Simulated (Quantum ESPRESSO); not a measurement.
# ZrC (Fm-3m): what a setting does to the phonons

Which settings are enough for the phonons of ZrC (Fm-3m)?

Method: DFT LDA, scalar-relativistic, plane waves, PseudoDojo norm-conserving pseudopotentials, in Quantum ESPRESSO 7.5.

The database entry behind the starting cell differs from later determinations by our own check (an axis about 0.7 % long against later determinations), so it need not match the best structure at ambient conditions.

## (1) The starting structure

Symmetry: Fm-3m, No. 225, cubic system. Conventional cell: a = 4.730 Å, b = 4.730 Å, c = 4.730 Å, α = 90.00°, β = 90.00°, γ = 90.00°. Zr has 6 C at 2.37 Å nearest. Nearest to C lie 6 Zr at 2.37 Å. Farther neighbours are not listed.

## (2) A first look

A cheap run with smearing and empty bands tells whether the crystal has a gap, which decides between fixed occupations and smearing later on.

Contents of probe.in:

```
&CONTROL
  calculation = 'scf'
  prefix      = 'x'
  outdir      = './tmp'
  pseudo_dir  = './pseudo'
  tprnfor     = .true.
  tstress     = .true.
  verbosity   = 'high'
/
&SYSTEM
  ibrav       = 0
  nat         = 2
  ntyp        = 2
  ecutwfc     = 82.0
  occupations = 'smearing'
  smearing    = 'gaussian'
  degauss     = 0.01
/
&ELECTRONS
  conv_thr         = 1.0d-07
  mixing_beta      = 0.7
  electron_maxstep = 100
/
ATOMIC_SPECIES
 Zr     91.2240  Zr.upf
 C      12.0110  C.upf
CELL_PARAMETERS angstrom
    -2.365000000    0.000000000    2.365000000
     0.000000000    2.365000000    2.365000000
    -2.365000000    2.365000000    0.000000000
ATOMIC_POSITIONS crystal
 Zr     0.500000000   0.500000000   0.500000000
 C      0.000000000   0.000000000   0.000000000
K_POINTS automatic
 6 6 6 0 0 0
```

Run with:

```
$ OMP_NUM_THREADS=1 mpirun -n 4 pw.x -nk 4 -in probe.in > probe.out
```

The program printed:

```text
[banners, grids, parts of the stress and lines that vanish by symmetry left out]
Program PWSCF v.7.5
     Message from routine setup:
     using ibrav=0 with symmetry is DISCOURAGED, use correct ibrav instead
[...]
kinetic-energy cutoff     =      82.0000  Ry
     charge density cutoff     =     328.0000  Ry
     scf convergence threshold =      1.0E-07
[...]
Exchange-correlation= SLA  PW   NOGX NOGC
                           (   1   4   0   0   0   0   0)
[...]
48 Sym. Ops., with inversion, found
[...]
(     0          1          0      )
                  (     0          0          1      )
[...]
(  0.0000000  1.0000000  0.0000000 )
                  ( -0.0000000 -0.0000000  1.0000000 )
[...]
(     1          0         -1      )
                  (     0          0         -1      )
[...]
( -0.0000000 -1.0000000 -0.0000000 )
[...]
(     0          1         -1      )
                  (     0          1          0      )
[...]
( -1.0000000  0.0000000  0.0000000 )
                  (  0.0000000  1.0000000 -0.0000000 )
[...]
number of k points=    16  Gaussian smearing, width (Ry)=  0.0100
[...]
End of self-consistent calculation
[...]
the Fermi energy is    14.3162 ev
!    total energy              =    -113.56626148 Ry
[...]
convergence has been achieved in  10 iterations
[...]
atom    1 type  1   force =    -0.00000000    0.00000000   -0.00000000
     atom    2 type  2   force =     0.00000000    0.00000000    0.00000000
[...]
Total force =     0.000000     Total SCF correction =     0.000000
[...]
total   stress  (Ry/bohr**3)                   (kbar)     P=     -121.44
[...]
XML data file, charge density, pseudopotentials, collected wavefunctions

   JOB DONE.
```

It took 2.3 s on 4 MPI ranks of Intel Xeon 6975P-C (Granite Rapids), shared host; 8.5 s of CPU time.

Read from the output:

* volume per atom: 13.23 Å³
* pressure: -12.14 GPa
* gap on the k-mesh: 0 eV

No gap opens on this mesh, so smearing is kept; the start stands at -12 GPa.

## (3) Relaxing the cell and atoms

The relaxation runs at a cutoff a fifth above that of the response, since stress converges more slowly with the basis than frequencies do. Forces and stress are brought to rest with tight thresholds.

Contents of relax.in:

```
&CONTROL
  calculation   = 'vc-relax'
  prefix        = 'x'
  outdir        = './tmp'
  pseudo_dir    = './pseudo'
  tprnfor       = .true.
  tstress       = .true.
  forc_conv_thr = 2.0d-05
  etot_conv_thr = 1.0d-07
  nstep         = 40
/
&SYSTEM
  ibrav       = 0
  nat         = 2
  ntyp        = 2
  ecutwfc     = 98
  occupations = 'smearing'
  smearing    = 'mv'
  degauss     = 0.02
/
&ELECTRONS
  conv_thr         = 1.0d-11
  mixing_beta      = 0.7
  electron_maxstep = 100
/
&IONS
/
&CELL
  press_conv_thr = 0.2
/
ATOMIC_SPECIES
 Zr     91.2240  Zr.upf
 C      12.0110  C.upf
CELL_PARAMETERS angstrom
    -2.365000000    0.000000000    2.365000000
     0.000000000    2.365000000    2.365000000
    -2.365000000    2.365000000    0.000000000
ATOMIC_POSITIONS crystal
 Zr     0.500000000   0.500000000   0.500000000
 C      0.000000000   0.000000000   0.000000000
K_POINTS automatic
 14 14 14 0 0 0
```

Run with:

```
$ OMP_NUM_THREADS=1 mpirun -n 4 pw.x -nk 4 -in relax.in > relax.out
```

The program printed:

```text
[banners, grids, parts of the stress and lines that vanish by symmetry left out]
[banner, memory and clock lines left out]
Program PWSCF v.7.5

[...]
kinetic-energy cutoff     =      98.0000  Ry
     charge density cutoff     =     392.0000  Ry
     scf convergence threshold =      1.0E-11
[...]
energy convergence thresh.=      1.0E-07
     force convergence thresh. =      2.0E-05
     press convergence thresh. =      2.0E-01
     Exchange-correlation= SLA  PW   NOGX NOGC
                           (   1   4   0   0   0   0   0)
[...]
48 Sym. Ops., with inversion, found
[...]
number of k points=   104  Marzari-Vanderbilt smearing, width (Ry)=  0.0200
[...]
End of self-consistent calculation
[...]
the Fermi energy is    14.3641 ev
!    total energy              =    -113.56694583 Ry
[...]
convergence has been achieved in  16 iterations
[...]
atom    1 type  1   force =    -0.00000000   -0.00000000    0.00000000
     atom    2 type  2   force =     0.00000000    0.00000000   -0.00000000
     Total force =     0.000000     Total SCF correction =     0.000000
[...]
total   stress  (Ry/bohr**3)                   (kbar)     P=     -122.19
[...]
number of bfgs steps    =   0
[...]
CELL_PARAMETERS (angstrom)
[...]
ATOMIC_POSITIONS (crystal)
Zr               0.5000000000        0.5000000000        0.5000000000
C               -0.0000000000        0.0000000000       -0.0000000000
[...]
New effective cutoffs (rho, wfc):  408.12  102.20
[...]
End of self-consistent calculation
[...]
the Fermi energy is    15.4506 ev
!    total energy              =    -113.57105148 Ry
[...]
convergence has been achieved in   9 iterations
[...]
atom    1 type  1   force =     0.00000000    0.00000000   -0.00000000
     atom    2 type  2   force =     0.00000000    0.00000000   -0.00000000
     Total force =     0.000000     Total SCF correction =     0.000000
[...]
total   stress  (Ry/bohr**3)                   (kbar)     P=       18.92
[...]
number of bfgs steps    =   1
[...]
CELL_PARAMETERS (angstrom)
[...]
ATOMIC_POSITIONS (crystal)
Zr               0.5000000000        0.5000000000        0.5000000000
C               -0.0000000000        0.0000000000       -0.0000000000
[...]
New effective cutoffs (rho, wfc):  405.90  101.64
[...]
End of self-consistent calculation
[...]
the Fermi energy is    15.3051 ev
!    total energy              =    -113.57113205 Ry
[...]
convergence has been achieved in   9 iterations
[...]
atom    1 type  1   force =     0.00000000    0.00000000   -0.00000000
     atom    2 type  2   force =     0.00000000    0.00000000    0.00000000
     Total force =     0.000000     Total SCF correction =     0.000000
[...]
total   stress  (Ry/bohr**3)                   (kbar)     P=       -1.63
[...]
number of bfgs steps    =   2
[...]
CELL_PARAMETERS (angstrom)
[...]
ATOMIC_POSITIONS (crystal)
[...]
New effective cutoffs (rho, wfc):  406.07  101.69
[...]
End of self-consistent calculation
[...]
the Fermi energy is    15.3167 ev
!    total energy              =    -113.57113267 Ry
[...]
convergence has been achieved in   7 iterations
[...]
atom    1 type  1   force =    -0.00000000   -0.00000000    0.00000000
     atom    2 type  2   force =     0.00000000    0.00000000    0.00000000
     Total force =     0.000000     Total SCF correction =     0.000000
[...]
total   stress  (Ry/bohr**3)                   (kbar)     P=       -0.02
[...]
number of bfgs steps    =   3
[...]
small trust_radius: resetting bfgs history
[...]
CELL_PARAMETERS (angstrom)
[...]
ATOMIC_POSITIONS (crystal)
[...]
New effective cutoffs (rho, wfc):  406.07  101.69
[...]
End of self-consistent calculation
[...]
the Fermi energy is    15.3168 ev
!    total energy              =    -113.57113267 Ry
[...]
convergence has been achieved in   4 iterations
[...]
atom    1 type  1   force =    -0.00000000    0.00000000   -0.00000000
     atom    2 type  2   force =    -0.00000000   -0.00000000    0.00000000
     Total force =     0.000000     Total SCF correction =     0.000000
[...]
total   stress  (Ry/bohr**3)                   (kbar)     P=        0.00
[...]
bfgs converged in   5 scf cycles and   4 bfgs steps
[...]
End of BFGS Geometry Optimization
     Final enthalpy           =    -113.5711326718 Ry
     File ./tmp/x.bfgs deleted, as requested
[...]
CELL_PARAMETERS (angstrom)
[...]
ATOMIC_POSITIONS (crystal)
Zr               0.5000000000        0.5000000000        0.5000000000
C               -0.0000000000        0.0000000000       -0.0000000000
[...]
Final scf calculation at the relaxed structure.
[...]
kinetic-energy cutoff     =      98.0000  Ry
     charge density cutoff     =     392.0000  Ry
     scf convergence threshold =      1.0E-13
[...]
press convergence thresh. =      2.0E-01
     Exchange-correlation= SLA  PW   NOGX NOGC
                           (   1   4   0   0   0   0   0)
[...]
48 Sym. Ops., with inversion, found
[...]
number of k points=   104  Marzari-Vanderbilt smearing, width (Ry)=  0.0200
[...]
c_bands:  1 eigenvalues not converged
     c_bands:  1 eigenvalues not converged
[...]
End of self-consistent calculation
[...]
the Fermi energy is    15.3168 ev
!    total energy              =    -113.57112946 Ry
[...]
convergence has been achieved in  25 iterations
[...]
atom    1 type  1   force =     0.00000000    0.00000000    0.00000000
     atom    2 type  2   force =     0.00000000    0.00000000    0.00000000
     Total force =     0.000000     Total SCF correction =     0.000000
[...]
total   stress  (Ry/bohr**3)                   (kbar)     P=        0.03
[...]
XML data file, charge density, pseudopotentials, collected wavefunctions
```

Elapsed: 50 s, on 4 MPI ranks; 3.3 min of CPU time.

Step by step:

```
step  energy less that of the first step (eV)  largest force (eV/Å)  pressure (GPa)  volume (Å³)
   1                                   0.0000                0.0000          -12.22        26.46
   2                                  -0.0559                0.0000            1.89        24.84
   3                                  -0.0570                0.0000           -0.16        25.05
   4                                  -0.0570                0.0000            0.00        25.03
   5                                  -0.0570                0.0000            0.00        25.03
   6                                  -0.0569                0.0000            0.00        25.03
```

| conventional cell, symmetrised | before | after | change |
| --- | --- | --- | --- |
| a (Å) | 4.730 | 4.643 | -1.8 % |
| b (Å) | 4.730 | 4.643 | -1.8 % |
| c (Å) | 4.730 | 4.643 | -1.8 % |
| volume (Å³/atom) | 13.23 | 12.52 | -5.4 % |

Final coordinates:

```
CELL_PARAMETERS angstrom
-2.32172 0.00000 2.32172
0.00000 2.32172 2.32172
-2.32172 2.32172 0.00000
ATOMIC_POSITIONS crystal
Zr 0.50000 0.50000 0.50000
C 0.00000 0.00000 0.00000
```

The last row of the table of steps is pw.x's closing run on a basis chosen anew for the final cell, so its energy can jump.

Numbers from this step:

| Property | Result |
| --- | --- |
| volume per atom | 12.52 Å³ |
| pressure | 0.003000 GPa |

The volume changes by -5.4 % from the cell with which this run began.

## (4) Ground state

Perturbation theory inherits every error of the wavefunctions, so the threshold is set near the limit of the arithmetic. Smearing stays on, as the first look found no gap above 0.3 eV.

Contents of scf.in:

```
&CONTROL
  calculation = 'scf'
  prefix      = 'x'
  outdir      = './tmp'
  pseudo_dir  = './pseudo'
  tprnfor     = .true.
  tstress     = .true.
/
&SYSTEM
  ibrav       = 0
  nat         = 2
  ntyp        = 2
  ecutwfc     = 82.0
  occupations = 'smearing'
  smearing    = 'mv'
  degauss     = 0.02
/
&ELECTRONS
  conv_thr         = 1.0d-12
  mixing_beta      = 0.7
  electron_maxstep = 100
/
ATOMIC_SPECIES
 Zr     91.2240  Zr.upf
 C      12.0110  C.upf
CELL_PARAMETERS angstrom
    -2.321724328    0.000000000    2.321724328
     0.000000000    2.321724328    2.321724328
    -2.321724328    2.321724328    0.000000000
ATOMIC_POSITIONS crystal
 Zr     0.500000000   0.500000000   0.500000000
 C      0.000000000   0.000000000   0.000000000
K_POINTS automatic
 16 16 16 0 0 0
```

Run with:

```
$ OMP_NUM_THREADS=1 mpirun -n 4 pw.x -nk 4 -in scf.in > scf.out
```

The program printed:

```text
[banners, grids, parts of the stress and lines that vanish by symmetry left out]
[banner, memory and clock lines left out]
Program PWSCF v.7.5

[...]
kinetic-energy cutoff     =      82.0000  Ry
     charge density cutoff     =     328.0000  Ry
     scf convergence threshold =      1.0E-12
[...]
Exchange-correlation= SLA  PW   NOGX NOGC
                           (   1   4   0   0   0   0   0)
[...]
48 Sym. Ops., with inversion, found
[...]
number of k points=   145  Marzari-Vanderbilt smearing, width (Ry)=  0.0200
[...]
End of self-consistent calculation
[...]
the Fermi energy is    15.3227 ev
!    total energy              =    -113.57106518 Ry
[...]
convergence has been achieved in  17 iterations
[...]
atom    1 type  1   force =    -0.00000000   -0.00000000    0.00000000
     atom    2 type  2   force =     0.00000000    0.00000000   -0.00000000
     Total force =     0.000000     Total SCF correction =     0.000000
[...]
total   stress  (Ry/bohr**3)                   (kbar)     P=       -0.48
[...]
XML data file, charge density, pseudopotentials, collected wavefunctions
```

Run time: 13 s. Hardware: 4 MPI ranks; 50 s of CPU time.

Read from the output:

- pressure: -0.04800 GPa

The cell stands at -0.048 GPa, close enough for phonons.

## (5) Linear response at Γ

At q = 0 one unit cell holds all displacements; symmetry groups them into irreducible representations that are solved one by one. With smeared occupations no response to a homogeneous field can be asked.

Contents of ph.in:

```
phonons
&INPUTPH
  prefix       = 'x'
  outdir       = './tmp'
  fildyn       = 'g.dyn'
  tr2_ph       = 1.0d-18
  alpha_mix(1) = 0.4
  nmix_ph      = 8
/
0.000000000000 0.000000000000 0.000000000000
```

Run with:

```
$ OMP_NUM_THREADS=1 mpirun -n 4 ph.x -nk 4 -in ph.in > ph.out
```

The program printed:

```text
[banners, grids, parts of the stress and lines that vanish by symmetry left out]
[banner, memory and clock lines left out]
Program PHONON v.7.5

     ./tmp/x.save/

     IMPORTANT: XC functional enforced from input :
     Exchange-correlation= PW
                           (   1   4   0   0   0   0   0)
     Any further DFT definition will be discarded
     Please, verify this is what you really want

     G-vector sticks info

     Reading collected, re-writing distributed wavefunctions in ./tmp/

     Number and degeneracy of irreps per q-point
       N         xq(1)         xq(2)         xq(3)   N irreps
       1   0.000000000   0.000000000   0.000000000       2
        3   3

     Calculation of q =    0.0000000   0.0000000   0.0000000

     phonons

     bravais-lattice index     =            0
     lattice parameter (alat)  =       6.2048  a.u.
     unit-cell volume          =     168.9112 (a.u.)^3
     number of atoms/cell      =            2
     number of atomic types    =            2
     kinetic-energy cut-off    =      82.0000  Ry
     charge density cut-off    =     328.0000  Ry
     convergence threshold     =      1.0E-18
     beta                      =       0.4000
     number of iterations used =            8
     Exchange-correlation= PW
                           (   1   4   0   0   0   0   0)

     celldm(1)=    6.20475  celldm(2)=    0.00000  celldm(3)=    0.00000
     celldm(4)=    0.00000  celldm(5)=    0.00000  celldm(6)=    0.00000

     crystal axes: (cart. coord. in units of alat)
               a(1) = ( -0.7071  0.0000  0.7071 )
               a(2) = (  0.0000  0.7071  0.7071 )
               a(3) = ( -0.7071  0.7071  0.0000 )

     reciprocal axes: (cart. coord. in units 2 pi/alat)
               b(1) = ( -0.7071 -0.7071  0.7071 )
               b(2) = (  0.7071  0.7071  0.7071 )
               b(3) = ( -0.7071  0.7071 -0.7071 )

     Atoms inside the unit cell:

     Cartesian axes

     site n.  atom      mass           positions (alat units)
        1  Zr     91.2240   tau(    1) = (   -0.70711    0.70711    0.70711  )
        2  C      12.0110   tau(    2) = (    0.00000    0.00000    0.00000  )

     Computing dynamical matrix for
                    q = (   0.0000000   0.0000000   0.0000000 )

     49 Sym.Ops. (with q -> -q+G )

     G cutoff =  319.8624  (  16865 G-vectors)     FFT grid: ( 36, 36, 36)

     number of k points=   145  Marzari-Vanderbilt smearing, width (Ry)=  0.0200

     PseudoPot. # 1 for Zr read from file:
     ./pseudo/Zr.upf
     Pseudo is Norm-conserving + core correction, Zval = 12.0
     Using radial grid of 1584 points,  6 beta functions with:
                l(1) =   0
                l(2) =   0
                l(3) =   1
                l(4) =   1
                l(5) =   2
                l(6) =   2

     PseudoPot. # 2 for C  read from file:
     ./pseudo/C.upf
     Pseudo is Norm-conserving + core correction, Zval =  4.0
     Using radial grid of 1234 points,  4 beta functions with:
                l(1) =   0
                l(2) =   0
                l(3) =   1
                l(4) =   1

     Mode symmetry, O_h (m-3m)  point group:

     Atomic displacements:
     There are    2 irreducible representations

     Representation     1      3 modes -  To be done

     Representation     2      3 modes -  To be done

     Alpha used in Ewald sum =   2.8000

     Representation #   1 modes #   1   2   3

     Self-consistent Calculation
      iter #   1   av.it.:   6.3
      thresh= 1.000E-02 alpha_mix =  0.400 |ddv_scf|^2 =  2.209E-07
      iter #   2   av.it.:  11.5
      thresh= 4.700E-05 alpha_mix =  0.400 |ddv_scf|^2 =  2.356E-08
      iter #   3   av.it.:  11.8
      thresh= 1.535E-05 alpha_mix =  0.400 |ddv_scf|^2 =  3.894E-10
      iter #   4   av.it.:  12.0
      thresh= 1.973E-06 alpha_mix =  0.400 |ddv_scf|^2 =  2.111E-11
      iter #   5   av.it.:  12.3
      thresh= 4.595E-07 alpha_mix =  0.400 |ddv_scf|^2 =  1.753E-13
      iter #   6   av.it.:  11.7
      thresh= 4.187E-08 alpha_mix =  0.400 |ddv_scf|^2 =  3.421E-14
      iter #   7   av.it.:  12.4
      thresh= 1.850E-08 alpha_mix =  0.400 |ddv_scf|^2 =  4.663E-17
      iter #   8   av.it.:  12.2
      thresh= 6.829E-10 alpha_mix =  0.400 |ddv_scf|^2 =  2.903E-18
      iter #   9   av.it.:  12.4
      thresh= 1.704E-10 alpha_mix =  0.400 |ddv_scf|^2 =  3.009E-20

     End of self-consistent calculation

     Convergence has been achieved

     Representation #   2 modes #   4   5   6

     Self-consistent Calculation
      iter #   1   av.it.:   7.5
      thresh= 1.000E-02 alpha_mix =  0.400 |ddv_scf|^2 =  1.652E-06
      iter #   2   av.it.:  11.5
      thresh= 1.285E-04 alpha_mix =  0.400 |ddv_scf|^2 =  1.324E-07
      iter #   3   av.it.:  11.7
      thresh= 3.639E-05 alpha_mix =  0.400 |ddv_scf|^2 =  3.147E-09
      iter #   4   av.it.:  12.4
      thresh= 5.610E-06 alpha_mix =  0.400 |ddv_scf|^2 =  2.091E-11
      iter #   5   av.it.:  12.4
      thresh= 4.573E-07 alpha_mix =  0.400 |ddv_scf|^2 =  1.676E-12
      iter #   6   av.it.:  12.3
      thresh= 1.295E-07 alpha_mix =  0.400 |ddv_scf|^2 =  1.856E-13
      iter #   7   av.it.:  12.6
      thresh= 4.308E-08 alpha_mix =  0.400 |ddv_scf|^2 =  5.528E-17
      iter #   8   av.it.:  11.7
      thresh= 7.435E-10 alpha_mix =  0.400 |ddv_scf|^2 =  1.515E-17
      iter #   9   av.it.:  12.4
      thresh= 3.892E-10 alpha_mix =  0.400 |ddv_scf|^2 =  8.634E-20

     End of self-consistent calculation

     Convergence has been achieved

     Number of q in the star =    1
     List of q in the star:
          1   0.000000000   0.000000000   0.000000000

     Diagonalizing the dynamical matrix

     q = (    0.000000000   0.000000000   0.000000000 )

 **************************************************************************
     freq (    1) =       0.016098 [THz] =       0.536966 [cm-1]
     freq (    2) =       0.016098 [THz] =       0.536966 [cm-1]
     freq (    3) =       0.016098 [THz] =       0.536966 [cm-1]
     freq (    4) =      13.442349 [THz] =     448.388498 [cm-1]
     freq (    5) =      13.442349 [THz] =     448.388498 [cm-1]
     freq (    6) =      13.442349 [THz] =     448.388498 [cm-1]
 **************************************************************************

     Mode symmetry, O_h (m-3m)  point group:

     freq (   1-   3) =          0.5  [cm-1]   --> T_1u G_15  G_4- I
     freq (   4-   6) =        448.4  [cm-1]   --> T_1u G_15  G_4- I
```

Elapsed: 92 s, on 4 MPI ranks; 6.1 min of CPU time.

Read from the output:

- largest acoustic frequency at the zone centre before the sum rule: 0.54 cm⁻¹
- highest optical zone-centre mode (no LO-TO term): 448.4 cm⁻¹
- lowest optical zone-centre mode: 448.4 cm⁻¹

The acoustic modes at Γ come out as far as 0.5 cm⁻¹ from zero, where they should vanish, a small numerical error.

(Part 1 of 7 ends here.)

[Host names and launcher messages were left out of these logs when they were recorded.]

[Logs are printed without paths, hosts, clocks, repeated set-up lines and the standing remarks that a program may print on its own settings, such as how far it seeks lower states.]

[Hosts, paths, dates, database ids (printed as entryN), source tags and the programs' standing remarks are cut or masked in the printed files.]
